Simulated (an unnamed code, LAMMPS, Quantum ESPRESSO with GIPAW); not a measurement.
# 29Si and 27Al NMR of a model of aluminoborosilicate glass, part 2 of 2

LAMMPS, the unnamed code and Quantum ESPRESSO with GIPAW; PBE.

So far. Step 3 (Electric field gradients): Electrostatic potential energy in the bc plane at fractional x = 0.274, with atoms of Si and B and Na and O within 0.2 Å of it. With pseudopotentials it is smooth inside the atoms' cores, unlike the true potential.

### Step 6. NMR parameters atom by atom

To read the numbers as a spectroscopist would, each atom is sorted by its first and second neighbours.

To turn shieldings into shifts, lines fitted to measured solids are used. 29Si: δ = (307.6 − σ) / 1.246, zero at TMS, fitted to 11 measured sites in Al2Si2O5(OH)4, Al2SiO5, BaSiO3, Li2Si2O5, LiAlSi2O6, Mg3Si4O10(OH)2, Na2Si2O5, SiO2 and SrLi2SiO4 and others, with a scatter of 1.4 ppm (standard error over the points kept); 27Al: δ = (560.1 − σ) / 0.902, zero at aqueous Al3+, fitted to 7 measured sites in Al2O3, Al2PO4(OH)3, Al2SiO5, AlOOH, AlPO4 and Na2Al2B2O7, with a scatter of 4.0 ppm (standard error over the points kept); 11B: δ = (94.1 − σ) / 0.982, zero at BF3·OEt2, fitted to 4 measured sites in BN, Ca(BH4)2, CaB2Si2O8 and Na2Al2B2O7, with a scatter of 0.19 ppm (standard error over the points kept); 23Na: δ = (558.5 − σ) / 1.367, zero at aqueous Na+, fitted to 5 measured sites in Na2S, Na2Si2O5, NaCl, NaF and NaOH, with a scatter of 2.9 ppm (standard error over the points kept). Those crystals were relaxed in atoms and cell by the unnamed code on the PAW set used for this model (soft_1). The σ that goes into the lines is σ_iso plus the shape term of a spherical sample, 7.7 ppm here. No line is used for 43Ca: fewer than four measured compounds were at hand. The silicon line rests on four-coordinate oxides alone. NaBH4 (an ordered model of a disordered phase, 8 ppm off the line) was left out of the boron fit. Of the shifts, some of 27Al (fitted from 12.6 to 70.3 ppm) and some of 23Na (fitted from 7.17 to 49.8 ppm) lie beyond the fitted range, where the error can exceed the scatter.

The shieldings hold no macroscopic shape term. Neighbours count within bond cut-offs, each next neighbour once, also across a shared edge; Qn counts bridges to any network cation, and angles are those at anions between two network cations; modifiers count anions within a fixed reach (Li 2.6, Na and Ca 3.0, Sr 3.2, Ba 3.4, K 3.45 Å to O), and bonds to H stay out of an anion's mean; (×n) marks like atoms. Qn is a tetrahedron with n bridging anions; a number in brackets is a coordination number. C_Q is for 27Al, 11B, 23Na, 17O and 43Ca.

```
atom       surroundings                                        further  mean bond (Å)  bridge angle (°)  σ_iso (ppm)  span (ppm)  δ_iso (ppm)  C_Q (MHz)   η_Q
 Si1                 Q4                                 next 2 Al, 2 B          1.650               128        406.4        59.6        -85.5          -     -
 Si2                 Q4        next 2 Al, 3 B (an anion bridges three)          1.648               147        424.8        75.2       -100.2          -     -
 Al3              Al[4]  next 1 Al, 3 B, 1 Si (an anion bridges three)          1.779               129        488.1        43.7         71.1      -9.35  0.93
 Al4              Al[4]  next 1 Al, 2 B, 2 Si (an anion bridges three)          1.806               132        495.7        89.1         62.7      14.01  0.66
 Al5              Al[4]        next 2 Al, 3 B (an anion bridges three)          1.781               123        477.4        53.5         83.0      10.76  0.23
 Al6              Al[4]  next 2 Al, 1 B, 1 Si (an anion bridges three)          1.818               135        483.4       124.8         76.3     -13.96  0.93
  B7               B[4]                           next 1 Al, 2 B, 1 Si          1.493               129         85.5        15.4          0.9       0.59  0.93
  B8               B[3]                                 next 1 Al, 1 B          1.384               150         71.5        39.1         15.1       2.30  0.33
  B9               B[3]                                      next 2 Si          1.374               147         73.7        43.2         12.9       2.36  0.53
 B10               B[3]                                      next 3 Al          1.381               131         70.2         5.0         16.4       2.47  0.06
 B11               B[4]                           next 2 Al, 1 B, 1 Si          1.483               131         86.5        11.9         -0.1       0.79  0.61
 B12               B[3]       next 2 Al, 1 Si (an anion bridges three)          1.392               154         71.7        72.2         14.9       2.22  0.80
Ca13              Ca[8]                                              -          2.574                 -         1073         110            -       2.74  0.98
Ca14              Ca[7]                                              -          2.519                 -         1101         161            -       6.10  0.69
Na15              Na[5]                                              -          2.574                 -        557.1        31.3         -4.7      -3.50  0.78
Na16              Na[5]                                              -          2.434                 -        536.3        37.3         10.6      -5.30  0.97
Na17              Na[6]                                              -          2.527                 -        536.8        33.0         10.2       3.72  0.83
Na18              Na[5]                                              -          2.404                 -        529.9        36.1         15.3      -5.45  0.54
 O19    bridging Al-O-B                                near 1 Ca, 2 Na          1.621               126        203.8           -            -      -5.24  0.28
 O20    O on 3 (AlAlSi)                                              -          1.879                 -        179.4           -            -       3.85  0.79
 O21   non-bridging B-O                                near 1 Ca, 1 Na          1.317                 -        122.6           -            -       4.20  0.24
 O22    bridging Al-O-B                                near 1 Ca, 1 Na          1.600               154        173.2           -            -      -5.00  0.42
 O23    bridging Al-O-B                                      near 1 Na          1.570               127        175.6           -            -      -4.25  0.82
 O24    bridging B-O-Si                                              -          1.502               150        169.6           -            -      -6.89  0.56
 O25     O on 3 (AlAlB)                                      near 1 Na          1.725                 -        187.0           -            -       3.71  0.78
 O26    bridging B-O-Si                                      near 2 Na          1.588               123        180.2           -            -      -5.61  0.50
 O27    bridging Al-O-B                                      near 1 Ca          1.559               144        152.8           -            -      -5.33  0.85
 O28   bridging Al-O-Al                                near 1 Ca, 1 Na          1.757               116        197.9           -            -       2.11  0.75
 O29    bridging B-O-Si                                      near 2 Na          1.545               154        176.6           -            -      -6.85  0.29
 O30     bridging B-O-B                                      near 1 Ca          1.450               145        132.7           -            -      -6.95  0.11
 O31    bridging B-O-Si                                      near 1 Na          1.577               135        166.7           -            -      -6.16  0.36
 O32   non-bridging B-O                                near 1 Ca, 2 Na          1.350                 -        112.1           -            -       3.98  0.56
 O33    bridging Al-O-B                                      near 1 Na          1.581               122        179.2           -            -      -4.24  0.19
 O34   non-bridging B-O                                near 2 Ca, 1 Na          1.338                 -         80.7           -            -       3.99  0.38
 O35    bridging Al-O-B                                              -          1.558               144        185.4           -            -      -5.39  0.41
 O36   bridging Al-O-Si                                      near 1 Na          1.709               126        202.7           -            -      -4.28  0.53
 O37  non-bridging Al-O                                near 1 Ca, 3 Na          1.734                 -        171.6           -            -       1.48  0.79
 O38    bridging Al-O-B                                      near 2 Ca          1.609               124        169.2           -            -      -4.09  0.62
 O39   bridging Al-O-Si                                      near 1 Ca          1.713               120        195.9           -            -      -4.25  0.73
 O40     bridging B-O-B                                near 1 Ca, 1 Na          1.466               121        169.3           -            -      -5.56  0.46
 O41    bridging B-O-Si                                      near 1 Ca          1.536               144        158.4           -            -      -6.21  0.43
```

Gathered by surroundings (P_Q = |C_Q| (1 + η²/3)^½):

```
nucleus       surroundings  atoms  scale  mean (ppm)      range (ppm)  mean P_Q (MHz)
   29Si                 Q4      2  δ_iso       -92.9  -100.2 to -85.5               -
   27Al              Al[4]      4  δ_iso        73.3     62.7 to 83.0           13.08
    11B               B[3]      4  δ_iso        14.9     12.9 to 16.4            2.43
    11B               B[4]      2  δ_iso         0.4      -0.1 to 0.9            0.75
   23Na              Na[6]      1  δ_iso        10.2                -            4.13
   23Na              Na[5]      3  δ_iso         7.1     -4.7 to 15.3            5.21
    17O   non-bridging B-O      3  σ_iso       105.1    80.7 to 122.6            4.17
    17O     bridging B-O-B      2  σ_iso       151.0   132.7 to 169.3            6.36
    17O    bridging B-O-Si      5  σ_iso       170.3   158.4 to 180.2            6.54
    17O  non-bridging Al-O      1  σ_iso       171.6                -            1.63
    17O    bridging Al-O-B      7  σ_iso       177.0   152.8 to 203.8            5.03
    17O    O on 3 (AlAlSi)      1  σ_iso       179.4                -            4.23
    17O     O on 3 (AlAlB)      1  σ_iso       187.0                -            4.07
    17O   bridging Al-O-Al      1  σ_iso       197.9                -            2.30
    17O   bridging Al-O-Si      2  σ_iso       199.3   195.9 to 202.7            4.54
   43Ca              Ca[8]      1  σ_iso        1073                -            3.15
   43Ca              Ca[7]      1  σ_iso        1101                -            6.56
```

Simulated spectrum: 29Si MAS at 30 kHz, 18.8 T (159.2 MHz), lines broadened by 4 ppm; rigid lattice, with dipolar and J couplings left out.

δ (ppm), intensity and a bar:
```
    -68.9       0.00 
    -70.3       0.00 
    -71.6       0.00 
    -73.0       0.01 
    -74.4       0.01 
    -75.8       0.01 
    -77.1       0.01 
    -78.5       0.02 
    -79.9       0.03 #
    -81.3       0.08 ##
    -82.6       0.26 ########
    -84.0       0.67 ####################
    -85.4       1.00 ##############################
    -85.5       1.00 ##############################
    -86.7       0.75 #######################
    -88.1       0.32 ##########
    -89.5       0.10 ###
    -90.9       0.04 #
    -92.2       0.03 #
    -93.6       0.03 #
    -95.0       0.04 #
    -96.4       0.11 ###
    -97.7       0.35 ##########
    -99.1       0.79 ########################
   -100.2       1.00 ##############################
   -100.5       0.99 ##############################
   -101.8       0.63 ###################
   -103.2       0.24 #######
   -104.6       0.07 ##
   -106.0       0.03 #
   -107.3       0.02 
   -108.7       0.01 
   -110.1       0.01 
   -111.5       0.01 
   -112.8       0.01 
   -114.2       0.00 
   -115.6       0.00 
   -116.8       0.00
```

Well-separated maxima, weaker and overlapping ones left out (ppm: height): -85.5: 1.00, -100.2: 1.00.

Simulated spectrum: 11B fast MAS, 9.4 T (128.4 MHz), central transition to second order, lines broadened by 1.2 ppm; rigid lattice, with dipolar and J couplings and satellite transitions left out.

δ (ppm), intensity and a bar:
```
     20.6       0.00 
     19.6       0.00 
     18.5       0.00 
     17.5       0.00 
     16.5       0.00 
     15.5       0.01 
     14.5       0.05 ##
     13.4       0.19 ######
     12.4       0.28 ########
     11.4       0.28 ########
     10.4       0.30 #########
      9.4       0.30 #########
      8.3       0.29 #########
      7.3       0.32 #########
      6.3       0.36 ###########
      5.3       0.37 ###########
      4.3       0.40 ############
      4.2       0.40 ############
      3.2       0.36 ###########
      2.2       0.34 ##########
      1.2       0.44 #############
      0.2       0.98 ##############################
      0.0       1.00 ##############################
     -0.8       0.85 ##########################
     -1.9       0.50 ###############
     -2.9       0.16 #####
     -3.9       0.09 ###
     -4.9       0.06 ##
     -5.9       0.03 #
     -7.0       0.02 
     -8.0       0.01 
     -9.0       0.01 
    -10.0       0.00 
    -11.0       0.00 
    -12.1       0.00 
    -13.1       0.00 
    -14.1       0.00 
    -15.0       0.00
```

Well-separated maxima, weaker and overlapping ones left out (ppm: height): 4.2: 0.40, 0.0: 1.00.

### Step 7. Beside measured glasses

The compositions differ from the model's, so these are comparisons of like units and no test of the model as a whole.

```
nucleus  unit  quantity  model, mean  atoms   measured                                                in                                                                                                                                                                                                                       source
    11B  B[4]     δ_iso      0.4 ppm      2  -0.11 ppm  industrial E-glass (calcium aluminoborosilicate)  “Effect of the nature of alkali and alkaline-earth oxides on the structure and crystallization of an aluminoborosilicate glass developed to immobilize highly concentrated nuclear waste solutions” (2009; arxiv:0912.1576)
```

### Step 8. Summary of results

```
non-bridging anions per network cation : 0.33
share of four-coordinate boron         : 2 of 6
29Si in Q4                             : 2 atoms, mean δ_iso -92.9 ppm
27Al, Al with 4 neighbours             : 4 atoms, mean δ_iso 73.3 ppm, mean P_Q 13.08 MHz
11B, B with 3 neighbours               : 4 atoms, mean δ_iso 14.9 ppm, mean P_Q 2.43 MHz
11B, B with 4 neighbours               : 2 atoms, mean δ_iso 0.4 ppm, mean P_Q 0.75 MHz
23Na, Na with 6 neighbours             : 1 atom, mean δ_iso 10.2 ppm, mean P_Q 4.13 MHz
23Na, Na with 5 neighbours             : 3 atoms, mean δ_iso 7.1 ppm, mean P_Q 5.21 MHz
17O, non-bridging B-O                  : 3 atoms, mean σ_iso 105.1 ppm, mean P_Q 4.17 MHz
17O, bridging B-O-B                    : 2 atoms, mean σ_iso 151.0 ppm, mean P_Q 6.36 MHz
17O, bridging B-O-Si                   : 5 atoms, mean σ_iso 170.3 ppm, mean P_Q 6.54 MHz
17O, non-bridging Al-O                 : 1 atom, mean σ_iso 171.6 ppm, mean P_Q 1.63 MHz
17O, bridging Al-O-B                   : 7 atoms, mean σ_iso 177.0 ppm, mean P_Q 5.03 MHz
17O, O on 3 (AlAlSi)                   : 1 atom, mean σ_iso 179.4 ppm, mean P_Q 4.23 MHz
17O, O on 3 (AlAlB)                    : 1 atom, mean σ_iso 187.0 ppm, mean P_Q 4.07 MHz
17O, bridging Al-O-Al                  : 1 atom, mean σ_iso 197.9 ppm, mean P_Q 2.30 MHz
17O, bridging Al-O-Si                  : 2 atoms, mean σ_iso 199.3 ppm, mean P_Q 4.54 MHz
43Ca, Ca with 8 neighbours             : 1 atom, mean σ_iso 1073 ppm, mean P_Q 3.15 MHz
```

**Reading.** The 41 atoms fall into 17 classes of surroundings; 29Si covers δ_iso -100.2 to -85.5 ppm over Q4. Higher coordination shields B: the mean shift drops by 14 ppm for each further neighbour. Planar BO3 has the far larger coupling (P_Q 2.4 against 0.8 MHz), which broadens its line and pulls it towards the narrow BO4 line, the more so the weaker the magnet. Non-bridging oxygens have smaller couplings than bridging ones (mean P_Q 3.5 against 5.4 MHz), as their bonds to the modifiers are more ionic. The cell shrank by 11.4 % in volume. The model's mean 11B shift in B[4] lies 0.5 ppm from the measured value. The shares of structural units belong to this one small cell, cooled at 50 K/ps, and are not those of a real glass; strain and the lack of motion tend to raise C_Q of tetrahedral and modifier sites. Non-bridging oxygen on aluminium is rare in real glasses unless modifiers are in large excess, and a fast quench makes more of it. In tests on four oxide crystals this set-up gave field gradients 4 to 9 % above those of a second PAW code at oxygen, and 6 % below at Al in corundum. Semilocal functionals place the empty d states of Ca too low, which deshields neighbouring O and F too much. The response used a single k-point, (¼, ¼, ¼). In tests on three oxide cells of about 25 atoms that left errors of 1 to 3.5 ppm on Si and Al, under 1 ppm on B, Li and H and 5 to 12 ppm on O (r.m.s., against a shifted 2×2×2 mesh); other nuclei were not tested. Spans missed by up to 10 ppm on Si and Al and by tens of ppm on O, so none are given for anions.

Wall times in the study that this comes from, which may hold more runs than are used here (Na4Ca2Al4Si2B6O23, 41 atoms), on shared hosts:

| program | run | level | k-mesh | cutoff | hardware | wall time |
| --- | --- | --- | --- | --- | --- | --- |
| unnamed code | cell relaxation | PBE | 2×2×2 | 420 eV | 4 threads of Arm Neoverse V2 | 7.5 min |
| unnamed code | SCF and fields at the nuclei | PBE | 2×2×2 | 420 eV | 4 threads of Arm Neoverse V2 | 23 s |

Each time is that of one step. Some steps read the files of earlier runs, which need not all be listed here.

[Logs are printed without paths, hosts, clocks, repeated set-up lines and the standing remarks that a program may print on its own settings, such as how far it seeks lower states.]

[Hosts, paths, dates, database ids (printed as entryN), source tags and the programs' standing remarks are cut or masked in the printed files.]

[Where a shifted k mesh is named, it is that of the shielding runs; field gradients and relaxations by the unnamed code can have run on the unshifted mesh.]

[This study's Quantum ESPRESSO runs used a patched development version (8.0dev).]
